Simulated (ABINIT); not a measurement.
# Quasiparticle gap of LiTaO3 (R3c) in ABINIT

Wanted: ground state, empty states, screening and self-energy for LiTaO3 (R3c).

Main program and level: ABINIT 10.8.3; LDA and many-body steps on it, plane waves.

## 1. Set-up

It takes space group R3c (No. 161, trigonal). The conventional cell has a = 5.154 Å, b = 5.154 Å, c = 13.783 Å, α = 90.00°, β = 90.00°, γ = 120.00°. Li has 6 O at 2.04 to 2.31 Å nearest. Nearest to Ta lie 6 O at 1.91 to 2.07 Å. O has 2 Ta at 1.91 to 2.07 Å and 2 Li at 2.04 to 2.31 Å nearest. Farther neighbours and most contacts between anions are not listed.

The cell and positions come from the Crystallography Open Database and are kept as given unless a step says otherwise. Spin-orbit coupling is left out unless a step names it.

## 2. Ground state

This step: ABINIT 10.8.3; DFT, LDA, plane waves, norm-conserving pseudopotentials.

The ground-state density comes first.

run.abi

```
acell 3*1.0 Angstrom
rprim 
  2.576999999999 1.487831643701 4.594333333300
  -2.576999999999 1.487831643701 4.594333333300
  -0.000000000000 -2.975663287402 4.594333333300
ntypat 3
znucl 3 73 8
natom 10
typat 1 1 2 2 3 3 3 3 3 3
xred 
  0.280800000000 0.280800000000 0.280800000000
  0.780800000000 0.780800000000 0.780800000000
  0.000900000000 0.000900000000 0.000900000000
  0.500900000000 0.500900000000 0.500900000000
  0.119270000000 0.363700000000 0.726430000000
  0.726430000000 0.119270000000 0.363700000000
  0.363700000000 0.726430000000 0.119270000000
  0.226430000000 0.863700000000 0.619270000000
  0.863700000000 0.619270000000 0.226430000000
  0.619270000000 0.226430000000 0.863700000000
pp_dirpath "pseudos"
pseudos "Li.upf, Ta.upf, O.upf"
ecut 36
ngkpt 6 6 6
nshiftk 1
shiftk 0 0 0
kptopt 1
chksymbreak 0
nband 43
occopt 1
tolvrs 1e-10
nstep 60
prtwf 0
optforces 0
optstress 0
indata_prefix "in"
outdata_prefix "out"
tmpdata_prefix "tmp"
```

On the command line:

```bash
$ OMP_NUM_THREADS=1 mpirun -n 4 abinit run.abi > log
```

Numbers of over 12 decimals in the logs are rounded to 6 here.

Log:

```text
.Version 10.8.3 of ABINIT. v10.8.2 released Aug 2026.

 Symmetries : space group R3 c (#161); Bravais hR (rhombohedral)
================================================================================
 Values of the parameters that define the memory need of the present run
     intxc =       0    ionmov =       0      iscf =       7    lmnmax =       8
     lnmax =       8     mgfft =      60  mpssoang =       4    mqgrid =    3001
     natom =      10  nloc_mem =       1    nspden =       1   nspinor =       1
    nsppol =       1      nsym =       6    n1xccc =    2501    ntypat =       3
    occopt =       1   xclevel =       1
-    mband =          43        mffmem =           1         mkmem =           8
       mpw =        7382          nfft =      216000          nkpt =          32
================================================================================
  Rough estimation (10% accuracy) of disk space for files :
================================================================================

--------------------------------------------------------------------------------
------------- Echo of variables that govern the present computation ------------
--------------------------------------------------------------------------------
 -outvars: echo values of preprocessed input variables --------
            acell      1.8897261259E+00  1.8897261259E+00  1.8897261259E+00 Bohr

      chksymbreak           0
             ecut      3.60000000E+01 Hartree
-          fftalg         312

              ixc       -1012
              kpt      0.00000000E+00  0.00000000E+00  0.00000000E+00
                       1.66666667E-01  0.00000000E+00  0.00000000E+00
                       3.33333333E-01  0.00000000E+00  0.00000000E+00
                       5.00000000E-01  0.00000000E+00  0.00000000E+00
                       1.66666667E-01  1.66666667E-01  0.00000000E+00
                       3.33333333E-01  1.66666667E-01  0.00000000E+00
                       5.00000000E-01  1.66666667E-01  0.00000000E+00
                      -3.33333333E-01  1.66666667E-01  0.00000000E+00
                      -1.66666667E-01  1.66666667E-01  0.00000000E+00
   [... 21 further rows ...]
                      -3.33333333E-01  5.00000000E-01  3.33333333E-01
                       5.00000000E-01  5.00000000E-01  5.00000000E-01
         kptrlatt        6    0    0      0    6    0      0    0    6
          kptrlen      5.84378907E+01
P           mkmem           8
            natom          10
            nband          43
            ngfft          60      60      60
             nkpt          32
            nstep          60
             nsym           6
           ntypat           3
              occ      2.000000  2.000000  2.000000  2.000000  2.000000  2.000000
                       2.000000  2.000000  2.000000  2.000000  2.000000  2.000000
                       2.000000  2.000000  2.000000  2.000000  2.000000  2.000000
                       2.000000  2.000000  2.000000  2.000000  2.000000  2.000000
                       2.000000  2.000000  2.000000  2.000000  2.000000  2.000000
                       2.000000  2.000000  2.000000  2.000000  0.000000  0.000000
                       0.000000  0.000000  0.000000  0.000000  0.000000  0.000000
                       0.000000
        optforces           0
        optstress           0
            prtwf           0
            rprim      2.5770000000E+00  1.4878316437E+00  4.5943333333E+00
[...]
spgroup         161

           tolvrs      1.00000000E-10

             xred      2.8080000000E-01  2.8080000000E-01  2.8080000000E-01
[...]
znucl        3.00000   73.00000    8.00000

================================================================================

 chkinp: Checking input parameters for consistency.

================================================================================
== DATASET  1 ==================================================================
-   mpi_nproc: 4, omp_nthreads: 1 (-1 if OMP is not activated)

--- !DatasetInfo
iteration_state: {dtset: 1, }
dimensions: {natom: 10, nkpt: 32, mband: 43, nsppol: 1, nspinor: 1, nspden: 1, mpw: 7382, }
cutoff_energies: {ecut:  36.0, pawecutdg:  -1.0, }
electrons: {nelect:   6.80000000E+01, charge:   0.00000000E+00, occopt:   1.00000000E+00, tsmear:   1.00000000E-02, }

 Real(R)+Recip(G) space primitive vectors, cartesian coordinates (Bohr,Bohr^-1):
 R(1)=  4.8698242  2.8115943  8.6820317  G(1)=  0.1026731  0.0592783  0.0383935
 R(2)= -4.8698242  2.8115943  8.6820317  G(2)= -0.1026731  0.0592783  0.0383935
 R(3)=  0.0000000 -5.6231887  8.6820317  G(3)=  0.0000000 -0.1185567  0.0383935
 Unit cell volume ucvol=  7.1324472E+02 bohr^3
 Angles (23,13,12)=  5.61709503E+01  5.61709503E+01  5.61709503E+01 degrees

 getcut: wavevector=  0.0000  0.0000  0.0000  ngfft=  60  60  60
         ecut(hartree)=     36.000   => boxcut(ratio)=   2.14780

--- Pseudopotential description ------------------------------------------------
- Li Generated using ONCVPSP code by D. R. Hamann
-  3.00000   3.00000  180309                  znucl, zion, pspdat
12 -1012 1 -1 1944                            pspcod,pspxc,lmax,lloc,mmax
     nproj     2     2     0     0
  pspatm : epsatm=    2.61415252
         --- l  ekb(1:nproj) -->
[...]
-  8.00000   6.00000  201201                  znucl, zion, pspdat
12 -1012 2 -1 926                             pspcod,pspxc,lmax,lloc,mmax
     nproj     2     2     1     0
  pspatm : epsatm=    6.27558587
         --- l  ekb(1:nproj) -->
[...]
2   -1.033686
 pspatm: atomic psp has been read  and splines computed

   5.86075303E+03                                ecore*ucvol(ha*bohr**3)
--------------------------------------------------------------------------------

_setup2: Arith. and geom. avg. npw (full set) are    7358.431    7358.424

================================================================================

--- !BeginCycle
iteration_state: {dtset: 1, }
solver: {iscf: 7, nstep: 60, nline: 4, wfoptalg: 0, }
tolerances: {tolvrs: 1.00E-10, }

     iter   Etot(hartree)      deltaE(h)  residm     vres2
 ETOT  1  -243.15684239785    -2.432E+02 1.098E-01 4.372E+03
 ETOT  2  -241.55426772413     1.603E+00 4.289E-02 1.190E+04
 ETOT  3  -244.12605123327    -2.572E+00 1.570E-02 2.540E+02
 ETOT  4  -244.14749821106    -2.145E-02 4.051E-03 1.388E+02
 ETOT  5  -244.15503566471    -7.537E-03 4.520E-03 4.401E+01
 ETOT  6  -244.16401073559    -8.975E-03 3.469E-03 1.909E+00
 ETOT  7  -244.16433870280    -3.280E-04 2.088E-03 5.097E-02
 ETOT  8  -244.16434498107    -6.278E-06 3.156E-03 2.703E-03
 ETOT  9  -244.16434525407    -2.730E-07 3.248E-03 3.110E-05
 ETOT 10  -244.16434526019    -6.121E-09 2.858E-03 1.217E-05
 ETOT 11  -244.16434526119    -9.923E-10 5.547E-03 1.312E-07
 ETOT 12  -244.16434526121    -2.404E-11 6.968E-03 2.525E-09
 ETOT 13  -244.16434526120     6.025E-12 2.655E-03 8.532E-12

 At SCF step   13       vres2   =  8.53E-12 < tolvrs=  1.00E-10 =>converged.

--- !ResultsGS
iteration_state: {dtset: 1, }
comment   : Summary of ground state results
lattice_vectors:
- [  4.8698242,   2.8115943,   8.6820317, ]
- [ -4.8698242,   2.8115943,   8.6820317, ]
- [ -0.0000000,  -5.6231887,   8.6820317, ]
lattice_lengths: [  10.34398,   10.34398,   10.34398, ]
lattice_angles: [ 56.171,  56.171,  56.171, ] # degrees, (23, 13, 12)
lattice_volume:   7.1324472E+02
convergence: {deltae:  6.025E-12, res2:  8.532E-12, residm:  2.655E-03, diffor:  0.000E+00, }
etotal    :  -2.44164345E+02
entropy   :   0.00000000E+00
fermie    :   1.43679842E-01
cartesian_stress_tensor: null
pressure_GPa: null
xred      :
- [  2.8080E-01,   2.8080E-01,   2.8080E-01, Li]
- [  7.8080E-01,   7.8080E-01,   7.8080E-01, Li]
- [  9.0000E-04,   9.0000E-04,   9.0000E-04, Ta]
- [  5.0090E-01,   5.0090E-01,   5.0090E-01, Ta]
- [  1.1927E-01,   3.6370E-01,   7.2643E-01,  O]
- [  7.2643E-01,   1.1927E-01,   3.6370E-01,  O]
- [  3.6370E-01,   7.2643E-01,   1.1927E-01,  O]
- [  2.2643E-01,   8.6370E-01,   6.1927E-01,  O]
- [  8.6370E-01,   6.1927E-01,   2.2643E-01,  O]
- [  6.1927E-01,   2.2643E-01,   8.6370E-01,  O]
cartesian_forces: null
force_length_stats: {min: null, max: null, mean: null, }

 Integrated electronic density in atomic spheres:
 ------------------------------------------------
 Atom  Sphere_radius  Integrated_density
[...]
================================================================================

 ----iterations are completed or convergence reached----

 Mean square residual over all n,k,spin=   34.057E-07; max=  26.545E-04
 reduced coordinates (array xred) for   10 atoms
[...]
0.363700000000      0.726430000000      0.119270000000
       0.226430000000      0.863700000000      0.619270000000
       0.863700000000      0.619270000000      0.226430000000
       0.619270000000      0.226430000000      0.863700000000
 rms dE/dt=  0.0000E+00; max dE/dt=  0.0000E+00; dE/dt below (all hartree)
    1       0.000000000000      0.000000000000      0.000000000000
    2       0.000000000000      0.000000000000      0.000000000000
    3       0.000000000000      0.000000000000      0.000000000000
    4       0.000000000000      0.000000000000      0.000000000000
    5       0.000000000000      0.000000000000      0.000000000000
    6       0.000000000000      0.000000000000      0.000000000000
    7       0.000000000000      0.000000000000      0.000000000000
    8       0.000000000000      0.000000000000      0.000000000000
    9       0.000000000000      0.000000000000      0.000000000000
   10       0.000000000000      0.000000000000      0.000000000000

 cartesian coordinates (angstrom) at end:
[...]
6      1.564651     0.176010     5.556387
    7     -0.934755     1.267023     5.556387
    8     -1.642245    -0.220809     7.853553
    9      0.629896     1.532630     7.853553
   10      1.012349    -1.311821     7.853553
 length scales=  1.889726125908  1.889726125908  1.889726125908 bohr
              =  1.000000000000  1.000000000000  1.000000000000 angstroms
 prteigrs : about to open file out_EIG
 Fermi (or HOMO) energy (hartree) =   0.14368   Average Vxc (hartree)=  -0.42595
 Eigenvalues (hartree) for nkpt=  32  k points:
 kpt#   1, nband= 43, wtk=  0.00463, kpt=  0.0000  0.0000  0.0000 (reduced coord)
  -2.31294   -2.31277   -1.37993   -1.37981   -1.08800   -1.08800   -1.08669   -1.08389
  -1.08389   -1.08184   -0.48353   -0.44889   -0.44889   -0.41204   -0.40625   -0.40625
  -0.03240   -0.02895   -0.02895   -0.01644   -0.01644   -0.00594    0.05761    0.05761
   0.06415    0.09527    0.11513    0.11868    0.11868    0.12572    0.12572    0.12960
   0.14291    0.14291    0.28318    0.28318    0.29603    0.35973    0.35973    0.37960
   0.39557    0.47364    0.47811
 prteigrs : prtvol=0 or 1, do not print more k-points.

--- !EnergyTerms
iteration_state     : {dtset: 1, }
comment             : Components of total free energy in Hartree
kinetic             :  1.10746410201863E+02
hartree             :  5.20216444088138E+01
xc                  : -5.73394097965078E+01
Ewald energy        : -1.64799577323242E+02
psp_core            :  8.21702970378498E+00
local_psp           : -1.76926901529434E+02
non_local_psp       : -1.60835409264811E+01
total_energy        : -2.44164345261203E+02
total_energy_eV     : -6.64405030639967E+03
band_energy         : -3.07992116211923E+01

== END DATASET(S) ==============================================================
================================================================================

 -outvars: echo values of variables after computation  --------
           etotal     -2.4416434526E+02
            nband          43
             nkpt          32
          spgroup         161
 [... the other variables as echoed above ...]

 Calculation completed.
```

Run time: 3.3 min. Hardware: 4 MPI ranks of Arm Neoverse V1, shared host; peak memory 0.59 GiB.

This step gave:

| Quantity | Value |
| --- | --- |
| total energy | -6644.0503 eV |
| gap | 3.796 eV |
| k of the valence top | 0.1667, 0.1667, 0.1667 |
| k of the conduction bottom | 0, 0, 0 |
| least direct gap | 3.817 eV |

The gap is indirect, with the least direct gap 0.02 eV higher.

(Part 1 of 3 ends here.)

[Paths, hosts, dates, memory and timing lines, banners, echoed tables and standing remarks are left out of the program output.]

[Logs are printed without paths, hosts, clocks, repeated set-up lines and the standing remarks that a program may print on its own settings, such as how far it seeks lower states.]

[Runs of the session that timed out or met a known fault of the program may be left out.]

[Hosts, paths, dates, database ids (printed as entryN), source tags and the programs' standing remarks are cut or masked in the printed files.]

[G0W0 gaps are taken among the corrected bands and points alone; a level outside them can change the order at an edge.]

[Where the unnamed code stands beside ABINIT at settings called matched, ABINIT's density can come from a denser mesh and the files from another edition; pairs whose starting gaps differed by over 0.03 eV were left out, so agreement reads better than it is.]
